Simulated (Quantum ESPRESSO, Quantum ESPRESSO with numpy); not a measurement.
# Band extrema and thermoelectric coefficients of NaI, part 3 of 3

Aim: where do the bands of NaI have their extrema, how heavy are electrons and holes, and what Seebeck coefficient follows?

Quantum ESPRESSO 7.5; DFT PBEsol, scalar-relativistic, plane waves, PseudoDojo norm-conserving pseudopotentials.

So far, gap on the ground-state mesh (eV): step 2 (a first look on a coarse mesh) 3.51; step 3 (ground state) 3.51.

**5. Effective masses**

The curvature is taken from levels at small steps around each extremum, in 13 directions and at two step lengths.

File bands.in:

```
 &control
  verbosity = 'high'
    calculation='bands',
    prefix='x',
    outdir='./tmp',
    pseudo_dir='./pseudo',
 /
 &system
  nbnd = 16
    ibrav=0,
    nat=2,
    ntyp=2,
    ecutwfc=88.0,
    occupations='fixed',
 /
 &electrons
  diago_full_acc = .true.
  diago_thr_init = 1.0d-9
    conv_thr=1.0d-12,
    mixing_beta=0.7,
    electron_maxstep=100,
 /
ATOMIC_SPECIES
 Na     22.9898  Na.upf
 I     126.9045  I.upf
CELL_PARAMETERS angstrom
     0.000000000    3.236400000    3.236400000
     3.236400000    0.000000000    3.236400000
     3.236400000    3.236400000    0.000000000
ATOMIC_POSITIONS crystal
 Na     0.000000000   0.000000000   0.000000000
 I      0.500000000   0.500000000   0.500000000
K_POINTS crystal
 159
   0.000000000  0.000000000  0.000000000 1
   0.000000000  0.004120712  0.004120712 1
   0.004120712  0.000000000  0.004120712 1
   0.004120712  0.004120712  0.000000000 1
   0.002913784  0.002913784  0.005827567 1
  -0.002913784  0.002913784  0.000000000 1
   0.002913784  0.005827567  0.002913784 1
  -0.002913784  0.000000000  0.002913784 1
      [... 151 more points cut here ...]
```

On the command line:

```
$ OMP_NUM_THREADS=1 mpirun -n 4 pw.x -nk 4 -in bands.in > bands.out
```

The program printed:

```text
[banner, memory and clock lines left out]
Program PWSCF v.7.5

     Atomic positions and unit cell read from directory:
     ./tmp/x.save/

     Message from routine setup:
     using ibrav=0 with symmetry is DISCOURAGED, use correct ibrav instead

     G-vector sticks info

     bravais-lattice index     =            0
     lattice parameter (alat)  =       8.6492  a.u.
     unit-cell volume          =     457.5233 (a.u.)^3
     number of atoms/cell      =            2
     number of atomic types    =            2
     number of electrons       =        16.00
     number of Kohn-Sham states=           16
     kinetic-energy cutoff     =      88.0000  Ry
     charge density cutoff     =     352.0000  Ry
     Exchange-correlation= PBESOL
                           (   1   4  10   8   0   0   0)

     celldm(1)=   8.649202  celldm(2)=   0.000000  celldm(3)=   0.000000
     celldm(4)=   0.000000  celldm(5)=   0.000000  celldm(6)=   0.000000

     crystal axes: (cart. coord. in units of alat)
               a(1) = (   0.000000   0.707107   0.707107 )
               a(2) = (   0.707107   0.000000   0.707107 )
               a(3) = (   0.707107   0.707107   0.000000 )

     reciprocal axes: (cart. coord. in units 2 pi/alat)
               b(1) = ( -0.707107  0.707107  0.707107 )
               b(2) = (  0.707107 -0.707107  0.707107 )
               b(3) = (  0.707107  0.707107 -0.707107 )

     PseudoPot. # 1 for Na read from file:
     ./pseudo/Na.upf
     Pseudo is Norm-conserving, Zval =  9.0
     Using radial grid of 2016 points,  4 beta functions with:
                l(1) =   0
                l(2) =   0
                l(3) =   1
                l(4) =   1

     PseudoPot. # 2 for I  read from file:
     ./pseudo/I.upf
     Pseudo is Norm-conserving + core correction, Zval =  7.0
     Using radial grid of 1182 points,  6 beta functions with:
                l(1) =   0
                l(2) =   0
                l(3) =   1
                l(4) =   1
                l(5) =   2
                l(6) =   2

     atomic species   valence    mass     pseudopotential
     Na                9.00    22.98980     Na( 1.00)
     I                 7.00   126.90450     I ( 1.00)

     48 Sym. Ops., with inversion, found

   Cartesian axes

     site n.     atom                  positions (alat units)
         1        Na     tau(   1) = (   0.0000000   0.0000000   0.0000000  )
         2        I      tau(   2) = (   0.7071068   0.7071068   0.7071068  )

   Crystallographic axes

     site n.     atom                  positions (cryst. coord.)
         1        Na     tau(   1) = (  0.0000000  0.0000000  0.0000000  )
         2        I      tau(   2) = (  0.5000000  0.5000000  0.5000000  )

     number of k points=   159
                       cart. coord. in units 2pi/alat
        k(    1) = (   0.0000000   0.0000000   0.0000000), wk =   0.0125786
        k(    2) = (   0.0058276   0.0000000  -0.0000000), wk =   0.0125786
        k(    3) = (   0.0000000   0.0058276  -0.0000000), wk =   0.0125786
        k(    4) = (  -0.0000000   0.0000000   0.0058276), wk =   0.0125786
        k(    5) = (   0.0041207   0.0041207   0.0000000), wk =   0.0125786
        k(    6) = (   0.0041207  -0.0041207  -0.0000000), wk =   0.0125786
        [...]

                       cryst. coord.
        k(    1) = (   0.0000000   0.0000000   0.0000000), wk =   0.0125786
        k(    2) = (   0.0000000   0.0041207   0.0041207), wk =   0.0125786
        k(    3) = (   0.0041207   0.0000000   0.0041207), wk =   0.0125786
        k(    4) = (   0.0041207   0.0041207   0.0000000), wk =   0.0125786
        k(    5) = (   0.0029138   0.0029138   0.0058276), wk =   0.0125786
        k(    6) = (  -0.0029138   0.0029138  -0.0000000), wk =   0.0125786
        [...]

     Dense  grid:    51109 G-vectors     FFT dimensions: (  54,  54,  54)

     Dynamical RAM for                 wfc:       1.56 MB

     Dynamical RAM for     wfc (w. buffer):       1.56 MB

     Dynamical RAM for           str. fact:       1.56 MB

     Dynamical RAM for           local pot:       0.00 MB

     Dynamical RAM for          nlocal pot:       2.53 MB

     Dynamical RAM for                qrad:       3.01 MB

     Dynamical RAM for          rho,v,vnew:       5.94 MB

     Dynamical RAM for           G-vectors:       3.31 MB

     Dynamical RAM for          h,s,v(r/c):       0.05 MB

     Dynamical RAM for          <psi|beta>:       0.01 MB

     Dynamical RAM for                 psi:       3.11 MB

     Dynamical RAM for                hpsi:       3.11 MB

     Dynamical RAM for      wfcinit/wfcrot:       3.12 MB

     The potential is recalculated from file :
     ./tmp/x.save/charge-density

     Starting wfcs are    9 randomized atomic wfcs +    7 random wfcs

     Band Structure Calculation
     Davidson diagonalization with overlap

     Computing kpt #:     1  of    40 on this pool

     Computing kpt #:     2  of    40 on this pool

     Computing kpt #:     3  of    40 on this pool

     Computing kpt #:     4  of    40 on this pool

     Computing kpt #:     5  of    40 on this pool

     Computing kpt #:     6  of    40 on this pool

     Computing kpt #:     7  of    40 on this pool

     Computing kpt #:     8  of    40 on this pool

     Computing kpt #:     9  of    40 on this pool

     Computing kpt #:    10  of    40 on this pool

     Computing kpt #:    11  of    40 on this pool

     Computing kpt #:    12  of    40 on this pool

     Computing kpt #:    13  of    40 on this pool

     Computing kpt #:    14  of    40 on this pool

     Computing kpt #:    15  of    40 on this pool

     Computing kpt #:    16  of    40 on this pool

[...]
Computing kpt #:    33  of    40 on this pool

     Computing kpt #:    34  of    40 on this pool

     Computing kpt #:    35  of    40 on this pool

     Computing kpt #:    36  of    40 on this pool

     Computing kpt #:    37  of    40 on this pool

     Computing kpt #:    38  of    40 on this pool

     Computing kpt #:    39  of    40 on this pool

     Computing kpt #:    40  of    40 on this pool

     ethr =  1.00E-09,  avg # of iterations = 35.9

     End of band structure calculation

          k = 0.0000 0.0000 0.0000 (  6375 PWs)   bands (ev):

   -48.4980 -20.5844 -20.5844 -20.5844  -9.3538   1.7091   1.7091   1.7091
     5.2150   9.5908   9.5908   9.5908  11.5010  11.5010  12.0444  13.2588

          k = 0.0058 0.0000-0.0000 (  6375 PWs)   bands (ev):

   -48.4980 -20.5844 -20.5844 -20.5844  -9.3537   1.7084   1.7090   1.7090
     5.2160   9.5896   9.5912   9.5912  11.4984  11.5012  12.0460  13.2592

          k = 0.0000 0.0058-0.0000 (  6375 PWs)   bands (ev):

   -48.4980 -20.5844 -20.5844 -20.5844  -9.3537   1.7084   1.7090   1.7090
     5.2160   9.5896   9.5912   9.5912  11.4984  11.5012  12.0460  13.2592

          k =-0.0000 0.0000 0.0058 (  6375 PWs)   bands (ev):

   -48.4980 -20.5844 -20.5844 -20.5844  -9.3537   1.7084   1.7090   1.7090
     5.2160   9.5896   9.5912   9.5912  11.4984  11.5012  12.0460  13.2592

     [... levels at further points cut ...]
          k = 0.0126-0.0126-0.0126 (  6375 PWs)   bands (ev):

   -48.4980 -20.5844 -20.5844 -20.5844  -9.3529   1.6975   1.7081   1.7081
     5.2281   9.5783   9.5948   9.5948  11.4846  11.4846  12.0668  13.2524

     XML data file, pseudopotentials, collected wavefunctions
```

Wall time 54 s (4 MPI ranks of Arm Neoverse V1, shared host); peak memory 0.08 GiB.

This step gave:

```
gap                             : 3.506 eV
least direct gap at the extrema : 3.506 eV
```

Principal masses from central differences at 0.008 and 0.03 1/Å; none where several bands meet, where no mass tensor could be fitted or where the gap at the point is too small for a parabola; 0.04 and 0.08 1/Å away from Γ, extrapolated to zero step, since the plane-wave count jumps with k. Band extrema:

| band | point | k1 | k2 | k3 | valleys in the zone | degeneracy | E - E_VBM (eV) | direct gap there (eV) | m1 (m_e) | m2 (m_e) | m3 (m_e) | DOS mass of one valley (m_e) | conductivity mass (m_e) | non-parabolicity (1/eV) |
| --- | --- | --- | --- | --- | --- | --- | --- | --- | --- | --- | --- | --- | --- | --- |
| conduction | Γ | 0 | 0 | 0 | 1 | 1 | 3.506 | 3.506 | 0.261 | 0.261 | 0.261 | 0.261 | 0.261 | - |
| conduction | X | 0 | -0.5 | -0.5 | 3 | 1 | 4.446 | 5.201 | 0.388 | 0.388 | 0.608 | 0.451 | 0.442 | - |
| valence | Γ | 0 | 0 | 0 | 1 | 3 | 0 | 3.506 | - | - | - | - | - | - |

Cartesian directions of the cell. Directional masses, by row:

| band | point | branch from the edge | offset from the edge (eV) | m along 100 (m_e) | m along 010 (m_e) | m along 001 (m_e) | m along 110 (m_e) | m along 101 (m_e) | m along 011 (m_e) | m along 111 (m_e) |
| --- | --- | --- | --- | --- | --- | --- | --- | --- | --- | --- |
| conduction | Γ | 1 | 0 | 0.261 | 0.261 | 0.261 | 0.261 | 0.261 | 0.261 | 0.261 |
| conduction | X | 1 | 0 | 0.607 | 0.388 | 0.388 | 0.474 | 0.474 | 0.388 | 0.442 |
| valence | Γ | 1 | 0 | 1.6 | 1.6 | 1.6 | 8.6 | 8.6 | 8.6 | 3.5 |
| valence | Γ | 2 | 0 | 1.6 | 1.6 | 1.6 | 1.6 | 1.6 | 1.6 | 3.5 |
| valence | Γ | 3 | 0 | 0.368 | 0.368 | 0.368 | 0.31 | 0.31 | 0.31 | 0.295 |

Band alignment, in eV, zero at the valence-band maximum:

|  | energy (eV) |
| --- | --- |
| conduction Γ | 3.51 |
| conduction X | 4.45 |
| valence Γ | 0.00 |
| valence Γ | 0.00 |
| valence Γ | 0.00 |

The refined gap is 3.506 eV, within a few meV of the value on the ground-state mesh. The valence top is threefold here, which spin–orbit coupling would split.

**6. Transport from the interpolated bands**

Boltzmann transport with one relaxation time: doping only moves the chemical potential, and τ drops out of the Seebeck and Hall coefficients.

This step: DFT PBEsol, scalar-relativistic, plane waves, PseudoDojo norm-conserving pseudopotentials (Quantum ESPRESSO with numpy post-processing).

Numbers from this step:

```yaml
hole_density_of_states_mass_at_300_k: 5.19 m_e, all valleys
electron_density_of_states_mass_at_300_k: 0.264 m_e, all valleys; rough where light
gap_used: 3.506 eV
```

Rigid bands, constant relaxation time; rows that the mesh does not resolve are left out; x, y and z agree. Transport, by row, the first 40 of 47 rows:

| T (K) | doping (cm^-3, + holes) | mu - E_VBM (eV) | S x (uV/K) | sigma/tau x (1/(Ω m s)) | kappa_e/tau x (W/(m K s)) | S² sigma/tau x (W/(m K² s)) | R_H, B along z (cm³/C) | Lorenz number (1e-8 V²/K²) | conductivity mass (m_e) | minority/majority carriers | mean S with tau ~ 1/DOS (uV/K) |
| --- | --- | --- | --- | --- | --- | --- | --- | --- | --- | --- | --- |
| 300 | -1.00e21 | 4.481 | -17.9 | 5.75e19 | 4.39e14 | 1.85e10 | -0.00609 | 2.54 | 0.49 | 1.50e-76 | 30 |
| 300 | -3.00e20 | 4.033 | -20 | 2.32e19 | 1.69e14 | 9.29e9 | -0.0208 | 2.42 | 0.364 | 1.80e-68 | -6.8 |
| 300 | -1.00e20 | 3.779 | -38.5 | 9.09e18 | 6.43e13 | 1.34e10 | -0.0624 | 2.36 | 0.31 | 9.90e-64 | -21.7 |
| 300 | -3.00e19 | 3.63 | -81.6 | 2.94e18 | 1.95e13 | 1.96e10 | -0.208 | 2.21 | 0.288 | 1.00e-60 | -54.3 |
| 300 | -1.00e19 | 3.559 | -144.9 | 1.01e18 | 6.19e12 | 2.12e10 | -0.625 | 2.05 | 0.28 | 4.90e-59 | -102.6 |
| 300 | -3.00e18 | 3.51 | -233.5 | 3.07e17 | 1.78e12 | 1.67e10 | -2.09 | 1.94 | 0.276 | 1.10e-57 | -181.9 |
| 300 | -1.00e18 | 3.477 | -323.3 | 1.03e17 | 5.84e11 | 1.07e10 | -6.27 | 1.89 | 0.274 | 1.20e-56 | -268.4 |
| 300 | -1.00e17 | 3.415 | -519.5 | 1.03e16 | 5.79e10 | 2.78e9 | -62.7 | 1.87 | 0.274 | 1.30e-54 | -462.9 |
| 300 | 1.00e17 | 0.2067 | 903.3 | 1.63e15 | 8.83e9 | 1.33e9 | 60.6 | 1.81 | 1.73 | 1.30e-54 | 860.1 |
| 300 | 1.00e18 | 0.1471 | 704.9 | 1.63e16 | 8.83e10 | 8.08e9 | 6.06 | 1.81 | 1.73 | 1.30e-56 | 661.8 |
| 300 | 3.00e18 | 0.1187 | 610.3 | 4.88e16 | 2.65e11 | 1.82e10 | 2.02 | 1.81 | 1.73 | 1.40e-57 | 567.1 |
| 300 | 1.00e19 | 0.0873 | 506.7 | 1.63e17 | 8.84e11 | 4.17e10 | 0.605 | 1.81 | 1.73 | 1.30e-58 | 463.6 |
| 300 | 3.00e19 | 0.0583 | 412.5 | 4.88e17 | 2.66e12 | 8.29e10 | 0.201 | 1.82 | 1.73 | 1.40e-59 | 369.6 |
| 300 | 1.00e20 | 0.0251 | 310.3 | 1.62e18 | 8.98e12 | 1.56e11 | 0.0601 | 1.84 | 1.74 | 1.10e-60 | 268.1 |
| 300 | 3.00e20 | -0.0091 | 220.2 | 4.84e18 | 2.77e13 | 2.35e11 | 0.0198 | 1.91 | 1.75 | 1.00e-61 | 179.6 |
| 300 | 1.00e21 | -0.0599 | 132.7 | 1.58e19 | 9.81e13 | 2.78e11 | 0.00573 | 2.07 | 1.79 | 4.20e-63 | 96 |
| 600 | -1.00e21 | 4.465 | -34.3 | 5.77e19 | 9.12e14 | 6.80e10 | -0.0061 | 2.64 | 0.489 | 2.70e-38 | 31.5 |
| 600 | -3.00e20 | 4.027 | -39.6 | 2.30e19 | 3.27e14 | 3.62e10 | -0.0208 | 2.37 | 0.367 | 4.40e-34 | -14.3 |
| 600 | -1.00e20 | 3.77 | -75.1 | 8.92e18 | 1.18e14 | 5.04e10 | -0.0626 | 2.21 | 0.316 | 1.90e-31 | -44.4 |
| 600 | -3.00e19 | 3.611 | -143.2 | 2.87e18 | 3.45e13 | 5.88e10 | -0.208 | 2.01 | 0.295 | 1.30e-29 | -102.6 |
| 600 | -1.00e19 | 3.523 | -223.8 | 9.77e17 | 1.12e13 | 4.90e10 | -0.625 | 1.91 | 0.288 | 2.20e-28 | -175.5 |
| 600 | -3.00e18 | 3.449 | -321.9 | 2.96e17 | 3.30e12 | 3.07e10 | -2.08 | 1.86 | 0.286 | 3.10e-27 | -269.6 |
| 600 | -1.00e18 | 3.389 | -414.9 | 9.88e16 | 1.09e12 | 1.70e10 | -6.26 | 1.85 | 0.285 | 3.00e-26 | -361.2 |
| 600 | -1.00e17 | 3.268 | -612.5 | 9.90e15 | 1.09e11 | 3.71e9 | -62.6 | 1.84 | 0.285 | 3.10e-24 | -558.2 |
| 600 | 1.00e17 | 0.4692 | 996 | 1.54e15 | 1.70e10 | 1.53e9 | 55.9 | 1.83 | 1.82 | 3.10e-24 | 943.9 |
| 600 | 1.00e18 | 0.3501 | 797.6 | 1.54e16 | 1.70e11 | 9.82e9 | 5.59 | 1.83 | 1.82 | 3.10e-26 | 745.5 |
| 600 | 3.00e18 | 0.2933 | 702.9 | 4.63e16 | 5.09e11 | 2.29e10 | 1.86 | 1.83 | 1.82 | 3.50e-27 | 650.8 |
| 600 | 1.00e19 | 0.2309 | 599.3 | 1.54e17 | 1.70e12 | 5.54e10 | 0.558 | 1.83 | 1.83 | 3.10e-28 | 547.2 |
| 600 | 3.00e19 | 0.1737 | 504.8 | 4.63e17 | 5.10e12 | 1.18e11 | 0.186 | 1.83 | 1.83 | 3.40e-29 | 452.7 |
| 600 | 1.00e20 | 0.11 | 401.8 | 1.54e18 | 1.70e13 | 2.49e11 | 0.0556 | 1.84 | 1.83 | 3.00e-30 | 349.8 |
| 600 | 3.00e20 | 0.0492 | 309.1 | 4.60e18 | 5.14e13 | 4.40e11 | 0.0184 | 1.86 | 1.84 | 3.10e-31 | 257.6 |
| 600 | 1.00e21 | -0.0266 | 212.3 | 1.51e19 | 1.74e14 | 6.82e11 | 0.00539 | 1.91 | 1.86 | 2.10e-32 | 161.8 |
| 900 | -3.00e20 | 4.016 | -59.8 | 2.27e19 | 4.74e14 | 8.11e10 | -0.0209 | 2.32 | 0.373 | 1.80e-22 | -22.6 |
| 900 | -1.00e20 | 3.754 | -107.9 | 8.70e18 | 1.64e14 | 1.01e11 | -0.0627 | 2.1 | 0.324 | 1.60e-20 | -67.1 |
| 900 | -3.00e19 | 3.58 | -187.9 | 2.78e18 | 4.80e13 | 9.79e10 | -0.209 | 1.92 | 0.305 | 5.00e-19 | -140.8 |
| 900 | -1.00e19 | 3.469 | -274.3 | 9.43e17 | 1.57e13 | 7.10e10 | -0.627 | 1.85 | 0.299 | 6.30e-18 | -223.1 |
| 900 | -3.00e18 | 3.366 | -375 | 2.85e17 | 4.68e12 | 4.01e10 | -2.09 | 1.83 | 0.297 | 7.90e-17 | -321.8 |
| 900 | -1.00e18 | 3.279 | -468.7 | 9.52e16 | 1.56e12 | 2.09e10 | -6.27 | 1.82 | 0.296 | 7.40e-16 | -415 |
| 900 | -1.00e17 | 3.099 | -666.8 | 9.52e15 | 1.56e11 | 4.23e9 | -62.7 | 1.82 | 0.296 | 7.50e-14 | -612.7 |
| 900 | 1.00e17 | 0.7547 | 1049 | 1.45e15 | 2.15e10 | 1.60e9 | 53.8 | 1.65 | 1.94 | 7.50e-14 | 995.3 |

Mean of the diagonal. Table of Seebeck coefficient by p-type doping:

| p-type doping (cm^-3) | 300 K (μV/K) | 600 K (μV/K) | 900 K (μV/K) |
| --- | --- | --- | --- |
| 1.0e17 | 903 | 996 | 1049 |
| 1.0e18 | 705 | 798 | 850 |
| 3.0e18 | 610 | 703 | 756 |
| 1.0e19 | 507 | 599 | 652 |
| 3.0e19 | 412 | 505 | 558 |
| 1.0e20 | 310 | 402 | 454 |
| 3.0e20 | 220 | 309 | 360 |
| 1.0e21 | 133 | 212 | 260 |

Table of density of states by energy, zero at the valence-band maximum; read off at these points:

| energy (eV) | density of states (states/eV/cell) |
| --- | --- |
| -1.40 | 1.39 |
| -1.20 | 1.85 |
| -1.00 | 2.08 |
| -0.80 | 3.35 |
| -0.60 | 4.53 |
| -0.40 | 4.84 |
| -0.30 | 5.07 |
| -0.20 | 2.87 |
| 0.00 | 0.367 |
| 0.20 | 0 |
| 0.40 | 0 |
| 0.60 | 0 |
| 0.80 | 0 |
| 1.00 | 0 |
| 1.20 | 0 |
| 1.40 | 0 |
| 1.60 | 0 |
| 1.80 | 0 |
| 2.00 | 0 |
| 2.20 | 0 |
| 2.40 | 0 |
| 2.60 | 0 |
| 2.80 | 0 |
| 3.00 | 0 |
| 3.20 | 0 |
| 3.40 | 0 |
| 3.60 | 0.0205 |
| 3.80 | 0.0435 |
| 4.00 | 0.0685 |
| 4.20 | 0.0860 |
| 4.40 | 0.118 |
| 4.60 | 0.347 |
| 4.80 | 0.544 |

Settings: bands on 18×18×18 points, 1247 star functions (5 a point), sums on 108×108×108; no shift of the gap.

The thermal density-of-states mass of electrons, 0.26 mₑ, agrees with 0.26 mₑ from the curvature and the valley count.

**7. Results**

```
gap                                                      : 3.506 eV, direct
valence-band maximum                                     : Γ
conduction-band minimum                                  : Γ
electron masses (mₑ)                                     : 0.261, 0.261, 0.261
hole masses along [100], from the top branch down (mₑ)   : 1.6, 1.6, 0.368
hole masses along [111], from the top branch down (mₑ)   : 3.5, 3.5, 0.295
Seebeck coefficient at 300 K, n-type 1e19 cm⁻³ (x, y, z) : -145, -145, -145 µV/K
Seebeck coefficient at 300 K, p-type 1e19 cm⁻³ (x, y, z) : 507, 507, 507 µV/K
```

NaI has a direct gap of 3.51 eV at this level, from Γ to Γ, with conductivity masses of 0.26 mₑ (from the curvature) for electrons and 1.7 mₑ (thermal average) for holes. The conduction valley is nearly isotropic. The valence top is 3-fold degenerate, so holes have several branches whose masses depend on direction. Spin–orbit coupling, left out here, would split a branch off, which lowers the hole density of states and the p-type Seebeck coefficient. At 1e20 cm⁻³ and 300 K the power factor over τ is larger for holes, by a factor of 12; equal relaxation times are assumed, which favours heavy bands. Between 1e17 and 1e18 cm⁻³ the Seebeck coefficient of holes falls by 198 µV/K, the (k/e) ln 10 = 198 µV/K a decade of a non-degenerate gas. Holes in wide-gap halides tend to trap themselves and hop, and such crystals are hard to dope, so the p-type rows are formal. Semilocal functionals usually give gaps that are too small, and light masses that are too light along with them. Spin–orbit coupling is left out, which can shift and split bands of the heavier elements.

[Launcher and loader lines and one remark on files are left out of these logs.]

[Logs are printed without paths, hosts, clocks, repeated set-up lines and the standing remarks that a program may print on its own settings, such as how far it seeks lower states.]

[Hosts, paths, dates, database ids (printed as entryN), source tags and the programs' standing remarks are cut or masked in the printed files.]
